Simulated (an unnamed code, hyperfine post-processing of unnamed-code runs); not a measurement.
# Mn(OH)2: isotropic lines and sites in a paramagnetic 1H spectrum

Calculated values: DFT, PBEsol+U, plane-wave PAW, default files (PAW set soft_2), collinear spin, scalar-relativistic (unnamed code), contact and point-dipole shifts scaled to 340 K with Θ = 0 K (a pure Curie law); spin-only moments, above the ordering temperature.

```cif
data_structure
_symmetry_space_group_name_H-M 'P 1'
_symmetry_Int_Tables_number 1
_cell_length_a 6.6305
_cell_length_b 3.3153
_cell_length_c 4.6265
_cell_angle_alpha 89.907
_cell_angle_beta 89.907
_cell_angle_gamma 60.038
_cell_volume 88.11
loop_
_atom_site_label
_atom_site_type_symbol
_atom_site_fract_x
_atom_site_fract_y
_atom_site_fract_z
_atom_site_occupancy
Mn1 Mn 0.04377 0.08754 0.02211 1
Mn2 Mn 0.54377 0.08754 0.02211 1
O3 O 0.37736 0.75472 0.78853 1
O4 O 0.87736 0.75472 0.78853 1
O5 O 0.21046 0.42093 0.25561 1
O6 O 0.71046 0.42093 0.25561 1
H7 H 0.37756 0.75513 0.57737 1
H8 H 0.87756 0.75513 0.57737 1
H9 H 0.21055 0.42109 0.46678 1
H10 H 0.71055 0.42109 0.46678 1
```

1H MAS at 2.35 T (100.1 MHz), 40 kHz, 340 K; contact and dipolar shift alone, no orbital or quadrupolar part; lines under 1.5 % of the strongest are left out. NMR lines, with heights relative to the strongest:

```csv
position (ppm),intensity
-1030.2,5.5
-630.5,27
-230.7,91
169.1,100
568.8,58
968.6,22
1368.4,36
1768.2,41
2167.9,18
2567.7,40
2967.5,29
3367.2,19
3767.0,8.1
4166.8,2.9
```

**Question.** Which lines are isotropic ones rather than spinning sidebands, and which H atoms give them?

Sidebands are spaced by 400 ppm (the spinning rate over the resonance of 100.1 MHz). An isotropic line need not be the tallest: it is the area-weighted centre of its own family of sidebands, and the one that stays put when the rate is changed. Isotropic shifts: 969 ppm for atom 7 and the 3 atoms equivalent to it (3 Mn through links of 119° (3)), reduced anisotropy 2826 ppm.

The run (unnamed code, SCF and fields at the nuclei, PBEsol+U, spin-polarised, MnH2O2, 10 atoms, k-mesh 4×7×5, cutoff 420 eV) took 17 s on 4 threads of Arm Neoverse V2, shared host.

[Logs are printed without paths, hosts, clocks, repeated set-up lines and the standing remarks that a program may print on its own settings, such as how far it seeks lower states.]

[Hosts, paths, dates, database ids (printed as entryN), source tags and the programs' standing remarks are cut or masked in the printed files.]
